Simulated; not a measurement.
## Second-order optical response of WSO (model structure)

How strongly does WSO (model structure) double the frequency of light? The structure is a model built here, which may or may not match a known phase.

Program: an electronic-structure code. Level of theory: DFT, PBE, plane-wave PAW, default files, scalar-relativistic, independent-particle optical response without local fields. Results are calculated unless marked as measured.

Report form: the programs' logs are mostly left out.

## (1) Starting point

The cell holds 3 atoms: 1 W, 1 S and 1 O. Its edges and angles: a = 2.883 Å, b = 2.883 Å, c = 29.449 Å, α = 90.0°, β = 90.0°, γ = 120.0°. The S of the upper face replaced by O in a single layer of WS2. Vacuum lies along c. The height across the vacuum is the one that the program set for its solve, not the one typed.

## (2) Relaxation

The structure was built or cut out here, so it is relaxed before any spectrum is computed.

This step: DFT, PBE, plane-wave PAW, default files, scalar-relativistic, relaxation.

Input file input.yaml:

```yaml
crystal:
  lattice:
    - [2.88313619, 0.0, 0.0]
    - [-1.44156809, 2.49686918, 0.0]
    - [0.0, 0.0, 19.11892362]
  atoms:
    - { symbol: W, position: [0.66666667, 0.33333333, 0.5] }
    - { symbol: S, position: [0.0, 0.0, 0.42612978] }
    - { symbol: O, position: [0.0, 0.0, 0.57387022] }
  periodic: [true, true, false]
kpoints:
  mp_grid: { grid: [11, 11, 1] }
scf:
  occupations: { method: fermi_dirac, width: 0.05 }
hamiltonian:
  xc: pbe
  pseudopotentials: { kind: paw }
output:
  forces: true
  stress: true
relax:
  f_tol: 0.02
  max_steps: 50
  cell: {}
```

On the command line:

```console
> dft run input.yaml --threads 4 --pin off --max-ram 8192MiB --backend cpu --events-out ev --progress --plain --runs-dir out
```

Run time: 14 s. Hardware: 4 threads of Intel Xeon Platinum 8488C (Sapphire Rapids), shared host; peak memory 0.53 GiB.

With the open boundary the program solves in a cell lengthened to 29.4 Å along the normal; volumes below are of that cell.

Relaxation path:

```
step  energy less that of the first step (eV)  largest force component (eV/Å)  volume (Å³)
   1                                   0.0000                         11.2237       212.00
   2                                  -1.4567                          1.6181       233.20
   3                                  -1.5241                          0.1708       229.25
   4                                  -1.5247                          0.0152       230.13
   5                                  -1.5248                          0.0071       229.94
  6*                                  -1.5361                          0.0075       229.94
   7                                  -1.5360                          0.0004       230.33
  8*                                  -1.5362                          0.0004       230.33
```

Relaxation steps marked * repeat the geometry before them on a plane-wave basis chosen anew for their cell, so energy and pressure can jump there.

Forces are held to the 6 operations that the run works with; a distortion that breaks them can't arise in this run.

```csv
cell as run,before,after,change
a (Å),2.883,3.005,+4.2 %
b (Å),2.883,3.005,+4.2 %
```

The atoms that moved most (Å, along periodic axes as changes of fractional coordinates times the final cell, across vacuum about the mean position):

| atom | dx | dy | dz | length |
| --- | --- | --- | --- | --- |
| W1 | 0.000 | 0.000 | 0.156 | 0.156 |
| O3 | 0.000 | 0.000 | -0.090 | 0.090 |
| S2 | 0.000 | 0.000 | -0.066 | 0.066 |

Final coordinates:

```cif
data_structure
_symmetry_space_group_name_H-M 'P 1'
_symmetry_Int_Tables_number 1
_cell_length_a 3.0052
_cell_length_b 3.0052
_cell_length_c 29.4493
_cell_angle_alpha 90.000
_cell_angle_beta 90.000
_cell_angle_gamma 120.000
_cell_volume 230.33
loop_
_atom_site_label
_atom_site_type_symbol
_atom_site_fract_x
_atom_site_fract_y
_atom_site_fract_z
_atom_site_occupancy
W1 W 0.66667 0.33333 0.32992 1
S2 S 0.00000 0.00000 0.27440 1
O3 O 0.00000 0.00000 0.36950 1
```

The relaxation ends with a largest force component of 3.6e-4 eV/Å.

## (3) Ground state and bands

The self-consistent density comes first; it also tells whether there is a gap, which decides the occupations and the need for a Drude term.

This step: DFT, PBE, plane-wave PAW, default files, scalar-relativistic, ground state.

Input file input.yaml:

```yaml
crystal:
  lattice:
    - [3.0051928277, -3.0e-09, 0.0]
    - [-1.5025964112, 2.6025733335, 0.0]
    - [0.0, 0.0, 29.4492763759]
  atoms:
    - { symbol: W, position: [0.6666666667, 0.3333333333, 0.3299165863] }
    - { symbol: S, position: [0.0, 0.0, 0.2744034976] }
    - { symbol: O, position: [0.0, 0.0, 0.3695030099] }
  periodic: [true, true, false]
kpoints:
  mp_grid: { grid: [10, 10, 1] }
  band_path:
    path:
      - [0.0, 0.0, 0.0]
      - [0.5, 0.0, 0.0]
      - [0.33333333, 0.33333333, 0.0]
      - [0.0, 0.0, 0.0]
    npoints: 20
scf:
  occupations: { method: fermi_dirac, width: 0.05 }
  n_extra_bands: 7
hamiltonian:
  xc: pbe
  pseudopotentials: { kind: paw }
output:
  forces: true
  stress: true
  populations: true
  write_bands: true
  write_density: true
  write_potential: true
  elf: true
  volumetric_format: npy
```

It took 4.6 s on 4 threads; peak memory 0.57 GiB.

Read-outs, printed or worked out from the files:

```
free energy                  : -11855.6772 eV
Fermi energy                 : -4.819 eV
gap by band count            : 1.681 eV
electrons                    : 26
symmetry operations          : 6
gap on the path              : 1.552 eV
least direct gap on the path : 2.327 eV
```

There is a gap, 1.55 eV on the path.

## (4) Spectrum

The spectrum is a sum over vertical transitions between filled and empty bands at the fixed density, so many empty bands are needed.

This step: DFT, PBE, plane-wave PAW, default files, scalar-relativistic, independent-particle optical response without local fields.

input.yaml, the sections that differ from step 3:

```yaml
kpoints:
  mp_grid: { grid: [10, 10, 1] }
scf:
  occupations: { method: fixed }
output:
  optics:
    e_range: [0, 10]
    de: 0.05
    sigma: 0.1
    nscf_kmesh: { grid: [18, 18, 1] }
    bands: { spectra_wanted_up_to: 10 }
# crystal, hamiltonian: as in step 3
```

It took 19 s on 4 threads; peak memory 1 GiB; 73 s of CPU time.

This step gave:

- static polarisability along x: 5.454 Å
- onset (0.5 % absorbance, or the direct gap if higher): 2.328 eV
- strongest absorbance peak: 4.955 eV
- peak absorbance: 27.90 %
- least direct gap on the mesh: 2.328 eV
- bands summed: 34
- spectra valid up to: 14.66 eV
- program's estimate of the k-sum error in Im epsilon: 0.08 %
- electrons in the f-sum: 17.22

The absorbance of the free sheet, E ∥ x or y has structure finer than the step of the table below, so its rows give means over 0.25 eV, whole bins alone (the curve runs from 0 to 10 eV). Peaks (eV: height): 3.300: 16.1, 4.200: 18.1, 4.950: 27.9, 8.550: 17.6.

The absorbance of the free sheet, E ∥ x or y by photon energy; means over each step:

photon energy (eV), absorbance of the free sheet, E ∥ x or y (%) and a bar:
```
     1.75        0.0 
     2.00        0.0 
     2.25        2.5 ###
     2.50       10.1 ############
     2.75       12.0 ##############
     3.00       13.0 ###############
     3.25       15.1 ##################
     3.50       11.9 ##############
     3.75        8.4 ##########
     4.00        8.6 ##########
     4.25       15.0 ##################
     4.50       11.5 ##############
     4.75       17.7 #####################
     5.00       25.3 ##############################
     5.25       16.6 ####################
     5.50       13.9 ################
     5.75       14.5 #################
     6.00       16.2 ###################
     6.25       13.5 ################
     6.50       11.7 ##############
     6.75       10.1 ############
     7.00       10.1 ############
     7.25       12.3 ###############
     7.50       13.9 ################
     7.75       13.5 ################
     8.00       11.6 ##############
     8.25       14.3 #################
     8.50       16.6 ####################
     8.75       13.7 ################
     9.00       13.3 ################
     9.25       10.5 ############
     9.50        9.1 ###########
     9.75        9.7 ###########
```

## (5) Second-order susceptibility

Perturbation theory gives the static χ(2) as a third derivative of the energy, with local fields and without empty bands; it vanishes with a centre of inversion.

This step: DFT, PBE, plane-wave PAW, default files, scalar-relativistic, static second-order response by perturbation theory.

input.yaml: that of step 4 with these lines changed.

```diff
@@ -17,8 +17,3 @@
   pseudopotentials: { kind: paw }
-output:
-  optics:
-    e_range: [0, 10]
-    de: 0.05
-    sigma: 0.1
-    nscf_kmesh: { grid: [18, 18, 1] }
-    bands: { spectra_wanted_up_to: 10 }
+dielectric:
+  raman: true
```

Elapsed: 5.4 min, on 4 threads; peak memory 2.5 GiB; 21 min of CPU time.

Numbers from this step:

- largest chi(2) component at low energy: 21.20 nm pm/V

Static second-order susceptibility; symmetry ties some of these components together, cell value times cell height. Chi2, by row:

```
component  χ(2) (nm·pm/V)
      xxy            21.2
      xxz            3.45
      yyy           -21.2
      yyz            3.45
      zzz            0.28
```

## (6) Summary of results

```json
{
  "gap on the path": "1.55 eV",
  "least direct gap on the path": "2.33 eV",
  "static polarisability along x": "5.45 Å",
  "onset (0.5 % absorbance, or the direct gap if higher)": "2.33 eV",
  "strongest absorbance peak": "4.95 eV",
  "peak absorbance": "27.9 %",
  "largest chi(2) component at low energy (second-order susceptibility)": "21.2 nm pm/V"
}
```

What this shows: The largest component at low energy is 21.2 nm pm/V. In the base spectrum excitons and phonon-assisted transitions are missing, and so are local fields; PBE gaps are as a rule too small, which pulls the onset down and the polarisability up. In the base run ε includes the program's bounded estimate of what the bands above those summed add. Spin-orbit coupling is left out although heavy atoms are present. In the base run the cell is 29.4 Å high, and the in-plane polarisability is (ε − 1) times that height over 4π; a run in another cell uses its own height.

[Logs are printed without paths, hosts, clocks, repeated set-up lines and the standing remarks that a program may print on its own settings, such as how far it seeks lower states.]

[Hosts, paths, dates, database ids (printed as entryN), source tags and the programs' standing remarks are cut or masked in the printed files.]
